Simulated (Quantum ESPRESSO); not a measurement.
# SiC (Moissanite 3C): band edges against volume

How do the gap and the masses of SiC (Moissanite 3C) follow its volume? The cell was relaxed beforehand at this level; its volume lies 1.5 % over that of the starting entry.

Main program and level: Quantum ESPRESSO 7.5; DFT PBE, scalar-relativistic, plane waves, PseudoDojo norm-conserving pseudopotentials, table sr-pbe-0.4.1-standard.

This is a report of a sequence of runs, with most program output left out.

## 1. The structure

Symmetry: F-43m, No. 216, cubic system. Conventional cell: a = 4.379 Å, b = 4.379 Å, c = 4.379 Å, α = 90.00°, β = 90.00°, γ = 90.00°. Si has 4 C at 1.90 Å nearest. Nearest to C lie 4 Si at 1.90 Å. Farther neighbours are not listed.

## 2. Ground state

The ground state of the cell from which the strained cells are made.

The input, scf.in:

```
&CONTROL
  calculation = 'scf'
  prefix      = 'x'
  outdir      = './tmp'
  pseudo_dir  = './pseudo'
  tprnfor     = .true.
  tstress     = .true.
/
&SYSTEM
  ibrav       = 0
  nat         = 2
  ntyp        = 2
  ecutwfc     = 82.0
  occupations = 'fixed'
  nbnd        = 6
/
&ELECTRONS
  conv_thr         = 1.0d-12
  mixing_beta      = 0.7
  electron_maxstep = 100
/
ATOMIC_SPECIES
 Si     28.0850  Si.upf
 C      12.0110  C.upf
CELL_PARAMETERS angstrom
     0.000000000    2.189705844    2.189705844
     2.189705844    0.000000000    2.189705844
     2.189705844    2.189705844    0.000000000
ATOMIC_POSITIONS crystal
 Si     0.000000000   0.000000000   0.000000000
 C      0.750000000   0.750000000   0.750000000
K_POINTS automatic
 8 8 8 0 0 0
```

Command:

```
OMP_NUM_THREADS=1 mpirun -n 4 pw.x -nk 4 -in scf.in > scf.out
```

Run time: 3.9 s. Hardware: 4 MPI ranks of Intel Xeon 6975P-C (Granite Rapids), shared host; peak memory 0.08 GiB.

Numbers from this step:

```yaml
free_energy: -279.4642 eV
energy_per_atom: -139.7321 eV
volume_per_atom: 10.50 Å³
pressure: 0.01400 GPa
gap_on_the_ground_state_mesh: 1.375 eV
```

At this level the gap is 1.37 eV on the k-mesh of the self-consistent run, which can miss the band edges.

## 3. Cell, V/V0 = 1

The unstrained member of the series.

scf.in, as its differences from that of step 2:

```diff
@@ -13,7 +13,8 @@
   ecutwfc     = 82.0
-  occupations = 'fixed'
-  nbnd        = 6
+  occupations = 'smearing'
+  smearing    = 'gaussian'
+  degauss     = 0.001
 /
 &ELECTRONS
-  conv_thr         = 1.0d-12
+  conv_thr         = 1.0d-10
   mixing_beta      = 0.7
```

It took 3.5 s on 4 MPI ranks; peak memory 0.08 GiB; 12 s of CPU time.

The pressure is 0.01 GPa.

The run ends at a pressure of 0.01 GPa.

## 4. Band edges, V/V0 = 1

Central differences along 13 directions give the curvature at each extremum. Two step lengths are used, which the caption names.

The input, bands.in:

```
&CONTROL
  verbosity = 'high'
  calculation = 'bands'
  prefix      = 'x'
  outdir      = './tmp'
  pseudo_dir  = './pseudo'
/
&SYSTEM
  nbnd = 12
  ibrav       = 0
  nat         = 2
  ntyp        = 2
  ecutwfc     = 82.0
  occupations = 'smearing'
  smearing    = 'gaussian'
  degauss     = 0.001
/
&ELECTRONS
  diago_full_acc = .true.
  diago_thr_init = 1.0d-9
  conv_thr         = 1.0d-10
  mixing_beta      = 0.7
  electron_maxstep = 100
/
ATOMIC_SPECIES
 Si     28.0850  Si.upf
 C      12.0110  C.upf
CELL_PARAMETERS angstrom
     0.000000000    2.189705844    2.189705844
     2.189705844    0.000000000    2.189705844
     2.189705844    2.189705844    0.000000000
ATOMIC_POSITIONS crystal
 Si     0.000000000   0.000000000   0.000000000
 C      0.750000000   0.750000000   0.750000000
K_POINTS crystal
 106
   0.000000000 -0.500000000 -0.500000000 1
   0.000000000 -0.486059900 -0.486059900 1
   0.013940100 -0.500000000 -0.486059900 1
   0.013940100 -0.486059900 -0.500000000 1
   0.009857139 -0.490142861 -0.480285721 1
  -0.009857139 -0.490142861 -0.500000000 1
   0.009857139 -0.480285721 -0.490142861 1
  -0.009857139 -0.500000000 -0.490142861 1
      [... 98 more points cut here ...]
```

Command:

```
OMP_NUM_THREADS=1 mpirun -n 4 pw.x -nk 4 -in bands.in > bands.out
```

The job ended after 7 s (4 MPI ranks; peak memory 0.08 GiB).

Principal masses from central differences at 0.008 and 0.03 1/Å; none where several bands meet, where no mass tensor could be fitted or where the gap at the point is too small for a parabola; 0.04 and 0.08 1/Å away from Γ, extrapolated to zero step, since the plane-wave count jumps with k. Band extrema:

```tsv
band	point	k1	k2	k3	valleys in the zone	degeneracy	E - E_VBM (eV)	direct gap there (eV)	m1 (m_e)	m2 (m_e)	m3 (m_e)	DOS mass of one valley (m_e)	conductivity mass (m_e)	non-parabolicity (1/eV)
conduction	X	0	0.5	0.5	3	1	1.375	4.537	0.228	0.228	0.677	0.328	0.293	-
valence	Γ	0	0	0	1	3	0	6.052	-	-	-	-	-	-
```

The gap is 1.375 eV. Spin–orbit coupling, left out, would remix the top valence bands.

## 5. Cell, V/V0 = 0.98

The volume is imposed; shape and ions relax where symmetry leaves them free.

The cell differs from the one that the last finished run ended in (a 3.097 → 3.076 Å, b 3.097 → 3.076 Å, c 3.097 → 3.076 Å).

scf.in, as its differences from that of step 3:

```diff
@@ -26,5 +26,5 @@
 CELL_PARAMETERS angstrom
-     0.000000000    2.189705844    2.189705844
-     2.189705844    0.000000000    2.189705844
-     2.189705844    2.189705844    0.000000000
+     0.000000000    2.175009389    2.175009389
+     2.175009389    0.000000000    2.175009389
+     2.175009389    2.175009389    0.000000000
 ATOMIC_POSITIONS crystal
```

Command:

```
OMP_NUM_THREADS=1 mpirun -n 4 pw.x -nk 4 -in scf.in > scf.out
```

The job ended after 3.5 s (4 MPI ranks; peak memory 0.16 GiB; 12 s of CPU time).

The pressure is 4.47 GPa.

The run ends at a pressure of 4.47 GPa.

## 6. Band edges, V/V0 = 0.98

The input, bands.in:

```
&CONTROL
  verbosity = 'high'
  calculation = 'bands'
  prefix      = 'x'
  outdir      = './tmp'
  pseudo_dir  = './pseudo'
/
&SYSTEM
  nbnd = 12
  ibrav       = 0
  nat         = 2
  ntyp        = 2
  ecutwfc     = 82.0
  occupations = 'smearing'
  smearing    = 'gaussian'
  degauss     = 0.001
/
&ELECTRONS
  diago_full_acc = .true.
  diago_thr_init = 1.0d-9
  conv_thr         = 1.0d-10
  mixing_beta      = 0.7
  electron_maxstep = 100
/
ATOMIC_SPECIES
 Si     28.0850  Si.upf
 C      12.0110  C.upf
CELL_PARAMETERS angstrom
     0.000000000    2.175009389    2.175009389
     2.175009389    0.000000000    2.175009389
     2.175009389    2.175009389    0.000000000
ATOMIC_POSITIONS crystal
 Si     0.000000000   0.000000000   0.000000000
 C      0.750000000   0.750000000   0.750000000
K_POINTS crystal
 106
   0.000000000  0.500000000  0.500000000 1
   0.000000000  0.513846540  0.513846540 1
   0.013846540  0.500000000  0.513846540 1
   0.013846540  0.513846540  0.500000000 1
   0.009790982  0.509790982  0.519581964 1
  -0.009790982  0.509790982  0.500000000 1
   0.009790982  0.519581964  0.509790982 1
  -0.009790982  0.500000000  0.509790982 1
      [... 98 more points cut here ...]
```

Command:

```
OMP_NUM_THREADS=1 mpirun -n 4 pw.x -nk 4 -in bands.in > bands.out
```

Run time: 5.9 s. Hardware: 4 MPI ranks; peak memory 0.16 GiB; 22 s of CPU time.

Principal masses from central differences at 0.008 and 0.03 1/Å; none where several bands meet, where no mass tensor could be fitted or where the gap at the point is too small for a parabola; 0.04 and 0.08 1/Å away from Γ, extrapolated to zero step, since the plane-wave count jumps with k. Band extrema:

```tsv
band	point	k1	k2	k3	valleys in the zone	degeneracy	E - E_VBM (eV)	direct gap there (eV)	m1 (m_e)	m2 (m_e)	m3 (m_e)	DOS mass of one valley (m_e)	conductivity mass (m_e)	non-parabolicity (1/eV)
conduction	X	0	0.5	0.5	3	1	1.357	4.559	0.227	0.227	0.67	0.325	0.291	-
valence	Γ	0	0	0	1	3	0	6.289	-	-	-	-	-	-
```

The gap is 1.357 eV, -18 meV against the first member of the series.

## 7. Cell, V/V0 = 1.02

The cell differs from the one that the last finished run ended in (a 3.076 → 3.117 Å, b 3.076 → 3.117 Å, c 3.076 → 3.117 Å).

scf.in, as its differences from that of step 5:

```diff
@@ -26,5 +26,5 @@
 CELL_PARAMETERS angstrom
-     0.000000000    2.175009389    2.175009389
-     2.175009389    0.000000000    2.175009389
-     2.175009389    2.175009389    0.000000000
+     0.000000000    2.204207630    2.204207630
+     2.204207630    0.000000000    2.204207630
+     2.204207630    2.204207630    0.000000000
 ATOMIC_POSITIONS crystal
```

Command:

```
OMP_NUM_THREADS=1 mpirun -n 4 pw.x -nk 4 -in scf.in > scf.out
```

Wall time 3.5 s (4 MPI ranks); peak memory 0.16 GiB.

The pressure is -4.02 GPa.

The run ends at a pressure of -4.02 GPa.

## 8. Band edges, V/V0 = 1.02

The input, bands.in:

```
&CONTROL
  verbosity = 'high'
  calculation = 'bands'
  prefix      = 'x'
  outdir      = './tmp'
  pseudo_dir  = './pseudo'
/
&SYSTEM
  nbnd = 12
  ibrav       = 0
  nat         = 2
  ntyp        = 2
  ecutwfc     = 82.0
  occupations = 'smearing'
  smearing    = 'gaussian'
  degauss     = 0.001
/
&ELECTRONS
  diago_full_acc = .true.
  diago_thr_init = 1.0d-9
  conv_thr         = 1.0d-10
  mixing_beta      = 0.7
  electron_maxstep = 100
/
ATOMIC_SPECIES
 Si     28.0850  Si.upf
 C      12.0110  C.upf
CELL_PARAMETERS angstrom
     0.000000000    2.204207630    2.204207630
     2.204207630    0.000000000    2.204207630
     2.204207630    2.204207630    0.000000000
ATOMIC_POSITIONS crystal
 Si     0.000000000   0.000000000   0.000000000
 C      0.750000000   0.750000000   0.750000000
K_POINTS crystal
 106
   0.000000000  0.500000000  0.500000000 1
   0.000000000  0.514032422  0.514032422 1
   0.014032422  0.500000000  0.514032422 1
   0.014032422  0.514032422  0.500000000 1
   0.009922420  0.509922420  0.519844841 1
  -0.009922420  0.509922420  0.500000000 1
   0.009922420  0.519844841  0.509922420 1
  -0.009922420  0.500000000  0.509922420 1
      [... 98 more points cut here ...]
```

Command:

```
OMP_NUM_THREADS=1 mpirun -n 4 pw.x -nk 4 -in bands.in > bands.out
```

Elapsed: 6.4 s, on 4 MPI ranks; peak memory 0.16 GiB; 24 s of CPU time.

Principal masses from central differences at 0.008 and 0.03 1/Å; none where several bands meet, where no mass tensor could be fitted or where the gap at the point is too small for a parabola; 0.04 and 0.08 1/Å away from Γ, extrapolated to zero step, since the plane-wave count jumps with k. Band extrema:

```tsv
band	point	k1	k2	k3	valleys in the zone	degeneracy	E - E_VBM (eV)	direct gap there (eV)	m1 (m_e)	m2 (m_e)	m3 (m_e)	DOS mass of one valley (m_e)	conductivity mass (m_e)	non-parabolicity (1/eV)
conduction	X	0	0.5	0.5	3	1	1.392	4.515	0.23	0.23	0.684	0.33	0.295	-
valence	Γ	0	0	0	1	3	0	5.822	-	-	-	-	-	-
```

The gap is 1.392 eV, +17 meV against the first member of the series.

## 9. Cell, V/V0 = 0.96

The cell differs from the one that the last finished run ended in (a 3.117 → 3.055 Å, b 3.117 → 3.055 Å, c 3.117 → 3.055 Å).

scf.in, as its differences from that of step 7:

```diff
@@ -26,5 +26,5 @@
 CELL_PARAMETERS angstrom
-     0.000000000    2.204207630    2.204207630
-     2.204207630    0.000000000    2.204207630
-     2.204207630    2.204207630    0.000000000
+     0.000000000    2.160111597    2.160111597
+     2.160111597    0.000000000    2.160111597
+     2.160111597    2.160111597    0.000000000
 ATOMIC_POSITIONS crystal
```

Command:

```
OMP_NUM_THREADS=1 mpirun -n 4 pw.x -nk 4 -in scf.in > scf.out
```

The job ended after 3.5 s (4 MPI ranks; peak memory 0.16 GiB).

The pressure is 9.38 GPa.

The run ends at a pressure of 9.38 GPa.

## 10. Band edges, V/V0 = 0.96

The input, bands.in:

```
&CONTROL
  verbosity = 'high'
  calculation = 'bands'
  prefix      = 'x'
  outdir      = './tmp'
  pseudo_dir  = './pseudo'
/
&SYSTEM
  nbnd = 12
  ibrav       = 0
  nat         = 2
  ntyp        = 2
  ecutwfc     = 82.0
  occupations = 'smearing'
  smearing    = 'gaussian'
  degauss     = 0.001
/
&ELECTRONS
  diago_full_acc = .true.
  diago_thr_init = 1.0d-9
  conv_thr         = 1.0d-10
  mixing_beta      = 0.7
  electron_maxstep = 100
/
ATOMIC_SPECIES
 Si     28.0850  Si.upf
 C      12.0110  C.upf
CELL_PARAMETERS angstrom
     0.000000000    2.160111597    2.160111597
     2.160111597    0.000000000    2.160111597
     2.160111597    2.160111597    0.000000000
ATOMIC_POSITIONS crystal
 Si     0.000000000   0.000000000   0.000000000
 C      0.750000000   0.750000000   0.750000000
K_POINTS crystal
 106
   0.000000000  0.500000000  0.500000000 1
   0.000000000  0.513751698  0.513751698 1
   0.013751698  0.500000000  0.513751698 1
   0.013751698  0.513751698  0.500000000 1
   0.009723919  0.509723919  0.519447837 1
  -0.009723919  0.509723919  0.500000000 1
   0.009723919  0.519447837  0.509723919 1
  -0.009723919  0.500000000  0.509723919 1
      [... 98 more points cut here ...]
```

Command:

```
OMP_NUM_THREADS=1 mpirun -n 4 pw.x -nk 4 -in bands.in > bands.out
```

Elapsed: 6.8 s, on 4 MPI ranks; peak memory 0.16 GiB; 26 s of CPU time.

Principal masses from central differences at 0.008 and 0.03 1/Å; none where several bands meet, where no mass tensor could be fitted or where the gap at the point is too small for a parabola; 0.04 and 0.08 1/Å away from Γ, extrapolated to zero step, since the plane-wave count jumps with k. Band extrema:

```tsv
band	point	k1	k2	k3	valleys in the zone	degeneracy	E - E_VBM (eV)	direct gap there (eV)	m1 (m_e)	m2 (m_e)	m3 (m_e)	DOS mass of one valley (m_e)	conductivity mass (m_e)	non-parabolicity (1/eV)
conduction	X	0	0.5	0.5	3	1	1.338	4.58	0.225	0.225	0.664	0.323	0.288	-
valence	Γ	0	0	0	1	3	0	6.531	-	-	-	-	-	-
```

The gap is 1.338 eV, -37 meV against the first member of the series.

## 11. Cell, V/V0 = 1.04

The cell differs from the one that the last finished run ended in (a 3.055 → 3.137 Å, b 3.055 → 3.137 Å, c 3.055 → 3.137 Å).

scf.in, as its differences from that of step 9:

```diff
@@ -26,5 +26,5 @@
 CELL_PARAMETERS angstrom
-     0.000000000    2.160111597    2.160111597
-     2.160111597    0.000000000    2.160111597
-     2.160111597    2.160111597    0.000000000
+     0.000000000    2.218521067    2.218521067
+     2.218521067    0.000000000    2.218521067
+     2.218521067    2.218521067    0.000000000
 ATOMIC_POSITIONS crystal
```

Command:

```
OMP_NUM_THREADS=1 mpirun -n 4 pw.x -nk 4 -in scf.in > scf.out
```

It took 3.6 s on 4 MPI ranks; peak memory 0.16 GiB; 13 s of CPU time.

The pressure is -7.68 GPa.

The run ends at a pressure of -7.68 GPa.

## 12. Band edges, V/V0 = 1.04

The input, bands.in:

```
&CONTROL
  verbosity = 'high'
  calculation = 'bands'
  prefix      = 'x'
  outdir      = './tmp'
  pseudo_dir  = './pseudo'
/
&SYSTEM
  nbnd = 12
  ibrav       = 0
  nat         = 2
  ntyp        = 2
  ecutwfc     = 82.0
  occupations = 'smearing'
  smearing    = 'gaussian'
  degauss     = 0.001
/
&ELECTRONS
  diago_full_acc = .true.
  diago_thr_init = 1.0d-9
  conv_thr         = 1.0d-10
  mixing_beta      = 0.7
  electron_maxstep = 100
/
ATOMIC_SPECIES
 Si     28.0850  Si.upf
 C      12.0110  C.upf
CELL_PARAMETERS angstrom
     0.000000000    2.218521067    2.218521067
     2.218521067    0.000000000    2.218521067
     2.218521067    2.218521067    0.000000000
ATOMIC_POSITIONS crystal
 Si     0.000000000   0.000000000   0.000000000
 C      0.750000000   0.750000000   0.750000000
K_POINTS crystal
 106
   0.000000000  0.500000000  0.500000000 1
   0.000000000  0.514123544  0.514123544 1
   0.014123544  0.500000000  0.514123544 1
   0.014123544  0.514123544  0.500000000 1
   0.009986854  0.509986854  0.519973707 1
  -0.009986854  0.509986854  0.500000000 1
   0.009986854  0.519973707  0.509986854 1
  -0.009986854  0.500000000  0.509986854 1
      [... 98 more points cut here ...]
```

Command:

```
OMP_NUM_THREADS=1 mpirun -n 4 pw.x -nk 4 -in bands.in > bands.out
```

It took 7.4 s on 4 MPI ranks; peak memory 0.16 GiB; 28 s of CPU time.

Principal masses from central differences at 0.008 and 0.03 1/Å; none where several bands meet, where no mass tensor could be fitted or where the gap at the point is too small for a parabola; 0.04 and 0.08 1/Å away from Γ, extrapolated to zero step, since the plane-wave count jumps with k. Band extrema:

```tsv
band	point	k1	k2	k3	valleys in the zone	degeneracy	E - E_VBM (eV)	direct gap there (eV)	m1 (m_e)	m2 (m_e)	m3 (m_e)	DOS mass of one valley (m_e)	conductivity mass (m_e)	non-parabolicity (1/eV)
conduction	X	0	0.5	0.5	3	1	1.408	4.493	0.231	0.231	0.691	0.333	0.297	-
valence	Γ	0	0	0	1	3	0	5.596	-	-	-	-	-	-
```

The gap is 1.408 eV, +33 meV against the first member of the series.

## 13. Cell, V/V0 = 0.94

The cell differs from the one that the last finished run ended in (a 3.137 → 3.033 Å, b 3.137 → 3.033 Å, c 3.137 → 3.033 Å).

scf.in, as its differences from that of step 11:

```diff
@@ -26,5 +26,5 @@
 CELL_PARAMETERS angstrom
-     0.000000000    2.218521067    2.218521067
-     2.218521067    0.000000000    2.218521067
-     2.218521067    2.218521067    0.000000000
+     0.000000000    2.145005427    2.145005427
+     2.145005427    0.000000000    2.145005427
+     2.145005427    2.145005427    0.000000000
 ATOMIC_POSITIONS crystal
```

Command:

```
OMP_NUM_THREADS=1 mpirun -n 4 pw.x -nk 4 -in scf.in > scf.out
```

The job ended after 3.5 s (4 MPI ranks; peak memory 0.16 GiB; 13 s of CPU time).

The pressure is 14.80 GPa.

The run ends at a pressure of 14.80 GPa.

## 14. Band edges, V/V0 = 0.94

The input, bands.in:

```
&CONTROL
  verbosity = 'high'
  calculation = 'bands'
  prefix      = 'x'
  outdir      = './tmp'
  pseudo_dir  = './pseudo'
/
&SYSTEM
  nbnd = 12
  ibrav       = 0
  nat         = 2
  ntyp        = 2
  ecutwfc     = 82.0
  occupations = 'smearing'
  smearing    = 'gaussian'
  degauss     = 0.001
/
&ELECTRONS
  diago_full_acc = .true.
  diago_thr_init = 1.0d-9
  conv_thr         = 1.0d-10
  mixing_beta      = 0.7
  electron_maxstep = 100
/
ATOMIC_SPECIES
 Si     28.0850  Si.upf
 C      12.0110  C.upf
CELL_PARAMETERS angstrom
     0.000000000    2.145005427    2.145005427
     2.145005427    0.000000000    2.145005427
     2.145005427    2.145005427    0.000000000
ATOMIC_POSITIONS crystal
 Si     0.000000000   0.000000000   0.000000000
 C      0.750000000   0.750000000   0.750000000
K_POINTS crystal
 106
   0.000000000  0.500000000  0.500000000 1
   0.000000000  0.513655529  0.513655529 1
   0.013655529  0.500000000  0.513655529 1
   0.013655529  0.513655529  0.500000000 1
   0.009655917  0.509655917  0.519311834 1
  -0.009655917  0.509655917  0.500000000 1
   0.009655917  0.519311834  0.509655917 1
  -0.009655917  0.500000000  0.509655917 1
      [... 98 more points cut here ...]
```

Command:

```
OMP_NUM_THREADS=1 mpirun -n 4 pw.x -nk 4 -in bands.in > bands.out
```

Run time: 6.4 s. Hardware: 4 MPI ranks; peak memory 0.16 GiB.

Principal masses from central differences at 0.008 and 0.03 1/Å; none where several bands meet, where no mass tensor could be fitted or where the gap at the point is too small for a parabola; 0.04 and 0.08 1/Å away from Γ, extrapolated to zero step, since the plane-wave count jumps with k. Band extrema:

```tsv
band	point	k1	k2	k3	valleys in the zone	degeneracy	E - E_VBM (eV)	direct gap there (eV)	m1 (m_e)	m2 (m_e)	m3 (m_e)	DOS mass of one valley (m_e)	conductivity mass (m_e)	non-parabolicity (1/eV)
conduction	X	0	0.5	0.5	3	1	1.318	4.602	0.223	0.223	0.658	0.32	0.286	-
valence	Γ	0	0	0	1	3	0	6.78	-	-	-	-	-	-
```

The gap is 1.318 eV, -57 meV against the first member of the series.

## 15. Cell, V/V0 = 1.06

The cell differs from the one that the last finished run ended in (a 3.033 → 3.157 Å, b 3.033 → 3.157 Å, c 3.033 → 3.157 Å).

scf.in, as its differences from that of step 13:

```diff
@@ -26,5 +26,5 @@
 CELL_PARAMETERS angstrom
-     0.000000000    2.145005427    2.145005427
-     2.145005427    0.000000000    2.145005427
-     2.145005427    2.145005427    0.000000000
+     0.000000000    2.232652156    2.232652156
+     2.232652156    0.000000000    2.232652156
+     2.232652156    2.232652156    0.000000000
 ATOMIC_POSITIONS crystal
```

Command:

```
OMP_NUM_THREADS=1 mpirun -n 4 pw.x -nk 4 -in scf.in > scf.out
```

Wall time 3.5 s (4 MPI ranks); peak memory 0.16 GiB; 13 s of CPU time.

The pressure is -10.99 GPa.

The run ends at a pressure of -10.99 GPa.

(Part 1 of 2 ends here.)

[Launcher and loader lines and one remark on files are left out of these logs.]

[Logs are printed without paths, hosts, clocks, repeated set-up lines and the standing remarks that a program may print on its own settings, such as how far it seeks lower states.]

[Hosts, paths, dates, database ids (printed as entryN), source tags and the programs' standing remarks are cut or masked in the printed files.]
